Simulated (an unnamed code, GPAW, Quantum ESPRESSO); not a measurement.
# Bilayer H-TaS2: surface electronic structure, part 6 of 8

Aim: the bands that angle-resolved photoemission would see on bilayer H-TaS2, and the vacuum level. The plain 1×1 cell leaves out the charge-density wave that the real sheet forms.

unnamed code, Quantum ESPRESSO 7.5 and GPAW 26.7.0; DFT, PBEsol, plane-wave PAW, default files, scalar-relativistic (the session's first sound run).

So far, work function, upper face (eV): step 2 (relaxing the atoms, PBEsol) 6.05; step 3 (bands by layer, PBEsol) 6.05; step 4 (with spin–orbit coupling, PBEsol spin-orbit) 6.02; step 6 (Quantum ESPRESSO: planar potential) 6.04.

## (8) Quantum ESPRESSO: bands

Level of this step: DFT, PBEsol, plane waves, ultrasoft GBRV pseudopotentials, scalar-relativistic (Quantum ESPRESSO).

The main run's cell is run in Quantum ESPRESSO, with other potentials, to see which digits hang on the program.

bands.in reads:

```
&control
  calculation = 'bands'
  prefix = 'pes'
  outdir = './tmp'
  pseudo_dir = './pp'
  verbosity = 'high'
/
&system
  ibrav = 0
  nat = 6
  ntyp = 2
  ecutwfc = 40.0
  ecutrho = 200.0
  occupations = 'smearing'
  nbnd = 33
  smearing = 'fd'
  degauss = 0.00367
/
&electrons
  conv_thr = 6e-09
  mixing_beta = 0.3
  electron_maxstep = 120
  mixing_mode = 'local-TF'
  diago_full_acc = .true.
/
ATOMIC_SPECIES
S 32.0600 s_pbesol_v1.4.uspp.F.UPF
Ta 180.9479 ta_pbesol_v1.uspp.F.UPF
CELL_PARAMETERS angstrom
 3.337626032 0.000000000 0.000000000
 -1.668813016 2.890468932 0.000000000
 0.000000000 0.000000000 24.429826374
ATOMIC_POSITIONS crystal
S 0.666666667 0.333333333 0.680709411
Ta -0.000000000 0.000000000 0.617562293
S 0.666666667 0.333333333 0.554688038
S -0.000000000 0.000000000 0.445358688
Ta 0.333333333 0.666666667 0.382563672
S -0.000000000 0.000000000 0.319185015
K_POINTS crystal
48
 0.33333333 0.33333333 0.00000000 1
 0.31666667 0.31666667 0.00000000 1
 0.30000000 0.30000000 0.00000000 1
 0.28333333 0.28333333 0.00000000 1
 0.26666667 0.26666667 0.00000000 1
 0.25000000 0.25000000 0.00000000 1
 ! [... 40 more points ...]
 0.36666667 0.26666667 0.00000000 1
 0.35000000 0.30000000 0.00000000 1
```

Command:

```console
$ OMP_NUM_THREADS=1 mpirun -n 8 pw.x -nk 8 -in bands.in > bands.out
```

Numbers of over 12 decimals in the logs are rounded to 6 here.

The log of the run:

```text
[banner, memory and clock lines left out]
Program PWSCF v.7.5 starts

          URL

     Atomic positions and unit cell read from directory:
     ./tmp/pes.save/

     Message from routine setup:
     using ibrav=0 with symmetry is DISCOURAGED, use correct ibrav instead

     G-vector sticks info

     bravais-lattice index     =            0
     lattice parameter (alat)  =       6.3072  a.u.
     unit-cell volume          =    1590.4608 (a.u.)^3
     number of atoms/cell      =            6
     number of atomic types    =            2
     number of electrons       =        50.00
     number of Kohn-Sham states=           33
     kinetic-energy cutoff     =      40.0000  Ry
     charge density cutoff     =     200.0000  Ry
     Exchange-correlation= SLA  PW   PSX  PSC
                           (   1   4  10   8   0   0   0)

     celldm(1)=   6.307199  celldm(2)=   0.000000  celldm(3)=   0.000000
     celldm(4)=   0.000000  celldm(5)=   0.000000  celldm(6)=   0.000000

     crystal axes: (cart. coord. in units of alat)
               a(1) = (   1.000000   0.000000   0.000000 )
               a(2) = (  -0.500000   0.866025   0.000000 )
               a(3) = (   0.000000   0.000000   7.319522 )

     reciprocal axes: (cart. coord. in units 2 pi/alat)
               b(1) = (  1.000000  0.577350 -0.000000 )
               b(2) = (  0.000000  1.154701  0.000000 )
               b(3) = (  0.000000 -0.000000  0.136621 )

     PseudoPot. # 1 for S  read from file:
     ./pp/s_pbesol_v1.4.uspp.F.UPF
     Pseudo is Ultrasoft + core correction, Zval =  6.0
     Generated by new atomic code, or converted to UPF format
     Using radial grid of  907 points,  6 beta functions with:
                l(1) =   0
                l(2) =   0
                l(3) =   1
[...]
Q(r) pseudized with  8 coefficients,  rinner =    1.300   1.300   1.300
                                                       1.300   1.300

     PseudoPot. # 2 for Ta read from file:
     ./pp/ta_pbesol_v1.uspp.F.UPF
     Pseudo is Ultrasoft + core correction, Zval = 13.0
     Generated by new atomic code, or converted to UPF format
     Using radial grid of  921 points,  7 beta functions with:
[...]
l(6) =   2
                l(7) =   3
     Q(r) pseudized with  6 coefficients,  rinner =    1.300   1.300   1.300
                                                       1.300   1.300   1.300
                                                       1.300

     atomic species   valence    mass     pseudopotential
     S                 6.00    32.06000     S ( 1.00)
     Ta               13.00   180.94790     Ta( 1.00)

      6 Sym. Ops. (no inversion) found

                                    s                        frac. trans.

      isym =  1     identity

 cryst.   s( 1) = (     1          0          0      )
[...]
cryst.   s( 6) = (     0         -1          0      )
[...]
cart.    s( 6) = (  0.5000000 -0.8660254  0.0000000 )
                  ( -0.8660254 -0.5000000  0.0000000 )
                  (  0.0000000  0.0000000  1.0000000 )

   Cartesian axes

     site n.     atom                  positions (alat units)
         1        S      tau(   1) = (   0.5000000   0.2886751   4.9824673  )
         2        Ta     tau(   2) = (   0.0000000   0.0000000   4.5202606  )
         3        S      tau(   3) = (   0.5000000   0.2886751   4.0600512  )
         4        S      tau(   4) = (   0.0000000   0.0000000   3.2598126  )
         5        Ta     tau(   5) = (  -0.0000000   0.5773503   2.8001831  )
[...]
Crystallographic axes

     site n.     atom                  positions (cryst. coord.)
[...]
2        Ta     tau(   2) = (  0.0000000  0.0000000  0.6175623  )
[...]
4        S      tau(   4) = (  0.0000000  0.0000000  0.4453587  )
         5        Ta     tau(   5) = (  0.3333333  0.6666667  0.3825637  )
         6        S      tau(   6) = (  0.0000000  0.0000000  0.3191850  )

     number of k points=    48  Fermi-Dirac smearing, width (Ry)=  0.0037
                       cart. coord. in units 2pi/alat
        k(    1) = (   0.3333333   0.5773503   0.0000000), wk =   0.0416667
        k(    2) = (   0.3166667   0.5484828   0.0000000), wk =   0.0416667
        k(    3) = (   0.3000000   0.5196152   0.0000000), wk =   0.0416667
[...]
cryst. coord.
[...]
k(   47) = (   0.3666667   0.2666667   0.0000000), wk =   0.0416667
        k(   48) = (   0.3500000   0.3000000   0.0000000), wk =   0.0416667

     Dense  grid:    76017 G-vectors     FFT dimensions: (  30,  30, 216)

     Smooth grid:    54389 G-vectors     FFT dimensions: (  25,  25, 192)

     The potential is recalculated from file :
     ./tmp/pes.save/charge-density

     negative rho (up, down):  1.948E-01 0.000E+00
     Starting wfcs are   42 randomized atomic wfcs

     Band Structure Calculation
     Davidson diagonalization with overlap

     Computing kpt #:     1  of     6 on this pool

     Computing kpt #:     2  of     6 on this pool
MPI_ABORT was invoked on rank 3 in communicator MPI_COMM_WORLD
  Errorcode: 123

NOTE: invoking MPI_ABORT causes Open MPI to kill all MPI processes.
You may or may not see output from other processes, depending on
exactly when Open MPI kills them.

"abort". This may have caused other processes in the application to be
terminated by signals sent by prterun (as reported here).
```

The run ended with an error.

## (9) GPAW, plane waves

This step: DFT, PBEsol, PAW datasets of GPAW, plane waves, scalar-relativistic (GPAW 26.7.0).

GPAW, with its own PAW datasets and plane waves, is a further check on the main run's cell.

run.py reads:

```python
import json
import numpy as np
from ase import Atoms
from ase.parallel import paropen
from gpaw import GPAW, PW, FermiDirac, Mixer, MixerDif, setup_paths

setup_paths.insert(0, '.')
atoms = Atoms(['S', 'Ta', 'S', 'S', 'Ta', 'S'],
              cell=[[3.337626, 0.0, 0.0], [-1.668813, 2.890469, 0.0], [0.0, 0.0, 24.429826]],
              scaled_positions=[[0.666667, 0.333333, 0.680709], [-0.0, 0.0, 0.617562], [0.666667, 0.333333, 0.554688], [-0.0, 0.0, 0.445359], [0.333333, 0.666667, 0.382564], [-0.0, 0.0, 0.319185]],
              pbc=(True, True, True))
params = dict(mode=PW(420),
              xc='PBEsol',
              kpts={'size': (12, 12, 1), 'gamma': True},
              occupations=FermiDirac(0.05),
              nbands=-8,
              maxiter=200,
              txt='gs.txt',
              mixer=Mixer(0.05, 8, 80))
atoms.calc = calc = GPAW(**params)
atoms.get_potential_energy()
ef = calc.get_fermi_level()
nk, ns = len(calc.get_ibz_k_points()), calc.get_number_of_spins()
out = dict(free=atoms.get_potential_energy(force_consistent=True), ef=ef, nel=calc.get_number_of_electrons(), cell=atoms.cell[:], frac=atoms.get_scaled_positions(wrap=False),
           eig=[[calc.get_eigenvalues(k, s) for k in range(nk)] for s in range(ns)], forces=atoms.get_forces(apply_constraint=False))
out['v'] = calc.get_electrostatic_potential().mean(axis=(0, 1))
out['site_potential'] = calc.get_atomic_electrostatic_potentials()
dos = calc.dos(shift_fermi_level=False)
e = ef + np.arange(-30, 12, 0.05)
out['e'], out['dos'] = e - ef, dos.raw_dos(e, width=0.15)
kpts = [[0.333333, 0.333333, 0.0], [0.316667, 0.316667, 0.0], [0.3, 0.3, 0.0], [0.283333, 0.283333, 0.0], ..., [0.35, 0.3, 0.0]]  # list cut here
bands = calc.fixed_density(kpts=kpts, symmetry='off', txt='bands.txt', convergence={'bands': -2})
out['band_e'] = [[bands.get_eigenvalues(k, s) for k in range(len(kpts))] for s in range(ns)]
bands.write('bands.gpw', mode='all')
with paropen('out.json', 'w') as f:
    json.dump(out, f, default=lambda a: a.tolist())
```

Command:

```console
$ gpaw-setup -f PBEsol S > setup.log
$ gpaw-setup -f PBEsol Ta > setup.log
$ OMP_NUM_THREADS=1 mpirun -n 8 gpaw python run.py > run.log
```

The log of the run:

```text
__  _  _
 | _ |_)|_||  |
 |__||  | ||/\| - 26.7.0

units:  Angstrom and eV
cores:  8
OpenMP: True

Versions:

Paths:

Git-hashes:

OMP_NUM_THREADS: 1

Environment variables:
  GPAW_CPUPY:          False
  GPAW_DEBUG:          False
  GPAW_MPI_BACKEND:    cgpaw
  GPAW_MPI_OPTIONS:    None
  GPAW_NO_C_EXTENSION: False
  GPAW_NO_GPU_MPI:     False
  GPAW_TRACE:          False
  GPAW_USE_GPUS:       False

Input parameters:
  mode=PW(ecut=420.0),
  kpts=MonkhorstPack(size=(12, 12, 1), gamma=True),
  maxiter=200,
  mixer=Pulay(name='pulay', nmaxold=8, beta=0.05, weight=80, sigma=0.015, g_ss=None),
  nbands=-8,
  occupations=Occupations(name='fermi-dirac', width=0.05, fixmagmom=False),
  xc=XC(name='PBEsol')

Diagonalizing LCAO Hamiltonian
Converting LCAO to pw mode

            S

       Ta
            S

       S
         Ta

       S

Atoms  # Å, Bohr magnetons
|   | symbol |         x |        y |         z |    initial magnetic moments |
|---|--------|-----------|----------|-----------|-----------------------------|
| 0 |      S |  1.668815 | 0.963489 | 16.629602 | ( 0.0000,  0.0000,  0.0000) |
| 1 |     Ta |  0.000000 | 0.000000 | 15.086932 | ( 0.0000,  0.0000,  0.0000) |
| 2 |      S |  1.668815 | 0.963489 | 13.550931 | ( 0.0000,  0.0000,  0.0000) |
| 3 |      S |  0.000000 | 0.000000 | 10.880043 | ( 0.0000,  0.0000,  0.0000) |
| 4 |     Ta | -0.000002 | 1.926980 |  9.345972 | ( 0.0000,  0.0000,  0.0000) |
| 5 |      S |  0.000000 | 0.000000 |  7.797634 | ( 0.0000,  0.0000,  0.0000) |

Unit cell  # Å
| periodic |         x |        y |         z |   lengths |     angles |
|----------|-----------|----------|-----------|-----------|------------|
|      yes |  3.337626 | 0.000000 |  0.000000 |  3.337626 |  90.000000 |
|      yes | -1.668813 | 2.890469 |  0.000000 |  3.337626 |  90.000000 |
|      yes |  0.000000 | 0.000000 | 24.429826 | 24.429826 | 119.999999 |

Number of symmetries: 1
Symmetry operations  # r_c * U_cc + t_c -> r_c
|   | kind |            matrix            |
|---|------|------------------------------|
| 0 |  E   |  1, 0, 0,  0, 1, 0,  0, 0, 1 |

BZ-sampling:
  Number of BZ points: 144
  Number of IBZ points: 74

  Monkhorst-Pack size: [12, 12, 1]
  Monkhorst-Pack shift: [0.041667, 0.041667, 0.0]

K-points  # in reciprocal-cell coordinates
|     |                                coordinates |     weight |
|-----|--------------------------------------------|------------|
|   0 | ( -0.00000000,  -0.00000000,   0.00000000) | 0.00694444 |
|   1 | ( -0.00000000,   0.08333333,   0.00000000) | 0.01388889 |
|   2 | ( -0.00000000,   0.16666667,   0.00000000) | 0.01388889 |
|   3 | ( -0.00000000,   0.25000000,   0.00000000) | 0.01388889 |
|   4 | ( -0.00000000,   0.33333333,   0.00000000) | 0.01388889 |
|   5 | ( -0.00000000,   0.41666667,   0.00000000) | 0.01388889 |
|   6 | ( -0.00000000,   0.50000000,   0.00000000) | 0.00694444 |
|   7 | (  0.08333333,  -0.41666667,   0.00000000) | 0.01388889 |
|   8 | (  0.08333333,  -0.33333333,   0.00000000) | 0.01388889 |
|   9 | (  0.08333333,  -0.25000000,   0.00000000) | 0.01388889 |
| ... |                                            |            |
|  73 | (  0.50000000,   0.50000000,   0.00000000) | 0.00694444 |

Plane wave coefficients: 4665
Cutoff: 420.0 eV

Spin-components: 1 (collinear spins)
Bands:           33
Projectors:      32
Spin-degeneracy: 2
Datatype:        complex128

  Storage: CPU
  Wave functions: 182_270_880 bytes (22_783_860 per core)
  Projectors: 143_607_360 bytes (17_950_920 per core)

Parallelization:
  kpt:    8
  domain: 1
  band:   1

Density:
  Valence electrons: 50.0
  Components: 1
  Grid points: [ 16  16 120]
  Charge: 0.0  # |e|

Potential:
  Grid points: [ 16  16 120]

species:
  S:
    name:    Sulfur
    Z:       16.0
    valence: 6
    core:    10
    charge:  0.0  # [|e|]
    compensation charges:
      type: gauss
      rc: 0.24  # [Å]
      lmax: 2
    cutoffs:
      filter: 1.77  # [Å]
      core: 1.66  # [Å]
    projectors
    | kind |    occ | energy [eV] | rcut [Å] |
    |------|--------|-------------|----------|
    |   3s |  2.000 |     -17.192 |    0.974 |
    |   3p |  4.000 |      -6.978 |    0.979 |
    |    s |        |      10.020 |    0.974 |
    |    p |        |      20.234 |    0.979 |
    |    d |        |       0.000 |    0.900 |

    Using partial waves for S as LCAO basis

  Ta:
    name:    Tantalum
    Z:       73.0
    valence: 13
    core:    60
    charge:  0.0  # [|e|]
    compensation charges:
      type: gauss
      rc: 0.42  # [Å]
      lmax: 2
    cutoffs:
      filter: 2.36  # [Å]
      core: 3.45  # [Å]
    projectors
    | kind |    occ | energy [eV] | rcut [Å] |
    |------|--------|-------------|----------|
    |   5s |  2.000 |     -72.818 |    1.365 |
    |   6s |  2.000 |      -5.457 |    1.365 |
    |   5p |  6.000 |     -39.444 |    1.349 |
    |   6p |  0.000 |      -1.369 |    1.349 |
    |   5d |  3.000 |      -3.632 |    1.307 |
    |    d |        |      23.579 |    1.307 |

    Using partial waves for Ta as LCAO basis

Reference energy: -891453.077937  # eV

eigensolver:
  PPCG
  Converge bands: occupied
  niter=2

density mixing:
  Pulay-Mixer
  Linear mixing parameters: 0.05
  Old densities: 8
  Fourier metric: weight=80, sigma=0.015

occupation numbers:
  Fermi-Dirac:
    width: 0.0500  # eV

poisson solver:
  ecut: 3360.0  # eV

xc functional:
  name: PBEsol with 2 nearest neighbor stencil

convergence criteria:
- Maximum [total energy] change in last 3 cyles: 0.0005 eV / valence electron
- Maximum integral of absolute [dens]ity change: 0.0001 electrons / valence electron
- Maximum integral of absolute [eigenst]ate change: 4e-08 eV^2 / valence electron
maximum number of iterations: 200

SCF iterations
|iter     |      energy | eigst |  dens |
|---------|-------------|-------|-------|
|iter:   1|  -46.110802 | +0.21 |       |
|iter:   2|  -45.965731 | -1.29 | -1.13 |
|iter:   3|  -45.487230 | -1.42 | -1.18 |
|iter:   4|  -45.309656 | -2.17 | -1.33 |
|iter:   5|  -45.188286 | -1.85 | -1.42 |
|iter:   6|  -45.161204 | -2.11 | -1.58 |
|iter:   7|  -45.164080 | -2.74 | -1.77 |
|iter:   8|  -45.182519c| -2.19 | -1.89 |
|iter:   9|  -45.159331c| -2.42 | -1.91 |
|iter:  10|  -45.159657c| -3.74 | -2.73 |
|iter:  11|  -45.158824c| -4.17 | -2.75 |
|iter:  12|  -45.158822c| -4.84 | -3.13 |
|iter:  13|  -45.158844c| -5.49 | -3.47 |
|iter:  14|  -45.158839c| -5.98 | -3.63 |
|iter:  15|  -45.158836c| -6.40 | -3.77 |
|iter:  16|  -45.158840c| -6.37 | -3.82 |
|iter:  17|  -45.158840c| -7.09 | -4.21c|
|iter:  18|  -45.158840c| -7.39 | -4.27c|
|iter:  19|  -45.158839c| -7.54c| -4.36c|

Converged in 19 steps
Energy contributions relative to reference atoms: (reference = -891453.077937)

Energy contributions:
  Kinetic:          33.631911
  Coulomb:         -37.864455
  Zero:             -0.332484
  External:          0.000000
  Xc:              -40.574817
  Entropy:          -0.037989
  Spinorbit:         0.000000
  ----------------------------
  Free energy:     -45.177834
  Extrapolated:    -45.158839

dipole moment: (-16.681451, -28.934533, 0.002989)  # |e|*Ang

Fermi level: 0.334
Eigenvalues  # (at kpt = [-0.000, -0.000, 0.000])
| band index |      eig [eV] | occ [0-2] |
|------------|---------------|-----------|
|          0 |       -67.431 |     2.000 |
|        ... |               |           |
|         16 |        -2.185 |     2.000 |
|         17 |        -2.185 |     2.000 |
|         18 |        -1.700 |     2.000 |
|         19 |        -1.057 |     2.000 |
|         20 |        -1.057 |     2.000 |
|         21 |        -0.996 |     2.000 |
|         22 |        -0.996 |     2.000 |
|         23 |        -0.323 |     2.000 |
|         24 |         1.315 |     0.000 |
|         25 |         1.946 |     0.000 |
|         26 |         3.475 |     0.000 |
|         27 |         3.475 |     0.000 |
|         28 |         3.601 |     0.000 |
|         29 |         3.605 |     0.000 |
|         30 |         3.693 |     0.000 |
|         31 |         3.697 |     0.000 |
|         32 |         3.846 |     0.000 |

No gap
No difference between direct/indirect transitions

Forces  # eV/Ang
|        x |        y |        z |
|----------|----------|----------|
| -0.00001 |  0.00001 |  0.10219 |  # S    0
|  0.00002 | -0.00002 |  0.10700 |  # Ta   1
| -0.00001 |  0.00001 | -0.00277 |  # S    2
| -0.00000 |  0.00000 | -0.00505 |  # S    3
|  0.00002 | -0.00002 | -0.09049 |  # Ta   4
| -0.00000 |  0.00000 | -0.11176 |  # S    5

  Init:     2.440  # ╸
  Forces:   0.480  #

Max RSS: 296.121  # MiB
```

Numbers from this step:

```
free energy               : -45.18 eV
Fermi energy              : 0.3337 eV
work function, upper face : 6.056 eV
work function, lower face : 6.056 eV
DOS at the Fermi level    : 4.674 states/eV/cell
```

A(k,E), total over k along the path and E. Zero: Fermi level.

Values in eV⁻¹, 12 rows by 16 columns, each cell a mean:
```
1.4 0.1 0.1 0.2 0.2 0.2 0.8 0.4 0.2 0.1 0.1 0.1 0.1 0.1 0.1 1.4
0.6 0.1 0.1 0.1 0.4 1.9 1.6 1.9 1.1 0.1 0.1 0.1 0.1 0.1 0.1 0.7
1.7 2.1 1.5 1.7 1.9 0.4 0.2 0.3 1.2 1.9 0.5 0.3 0.5 1.6 2.1 1.7
0.1 0.3 1.3 1.9 1.5 1.3 1.3 1.3 1.3 1.4 2.3 2.3 2.1 0.9 0.2 0.1
2.1 2.1 1.9 1.2 1.3 3.4 4.4 4.2 2.5 2.1 3.7 4.1 4.2 3.2 2.1 2.1
1.2 0.9 2.4 3.2 5.0 4.3 4.8 4.2 4.7 3.9 1.8 0.6 0.5 1.4 1.5 1.2
2.9 3.8 2.4 2.8 2.1 2.3 1.0 1.8 2.3 2.1 1.7 2.3 2.4 2.4 3.5 2.9
3.1 2.4 3.6 2.9 1.8 0.2 0.1 0.1 0.9 2.4 3.2 3.2 2.6 2.3 2.2 3.1
4.1 3.7 2.6 2.1 1.2 1.1 0.8 1.0 1.2 1.5 1.6 1.3 1.8 2.1 2.8 4.1
0.5 0.7 0.6 0.4 1.1 1.1 1.0 1.1 1.1 1.0 1.2 2.1 2.1 2.1 1.7 0.5
0.1 0.1 0.1 0.0 0.1 0.2 0.5 0.3 0.1 0.1 0.1 0.1 0.2 0.2 0.1 0.1
0.0 0.0 0.0 0.0 0.0 0.0 0.0 0.0 0.0 0.0 0.0 0.0 0.0 0.0 0.0 0.0
```
Columns: k along the path (Å⁻¹) from 0 to 2.97; rows upwards: E (eV) from -7.7 to 2.34.

(Part 6 of 8 ends here.)

[Logs are printed without paths, hosts, clocks, repeated set-up lines and the standing remarks that a program may print on its own settings, such as how far it seeks lower states.]

[Hosts, paths, dates, database ids (printed as entryN), source tags and the programs' standing remarks are cut or masked in the printed files.]

[Maps of the electrostatic potential energy from the unnamed code leave out the sawtooth potential of an applied field or a dipole correction, so their vacuum need not be flat; work functions include it.]
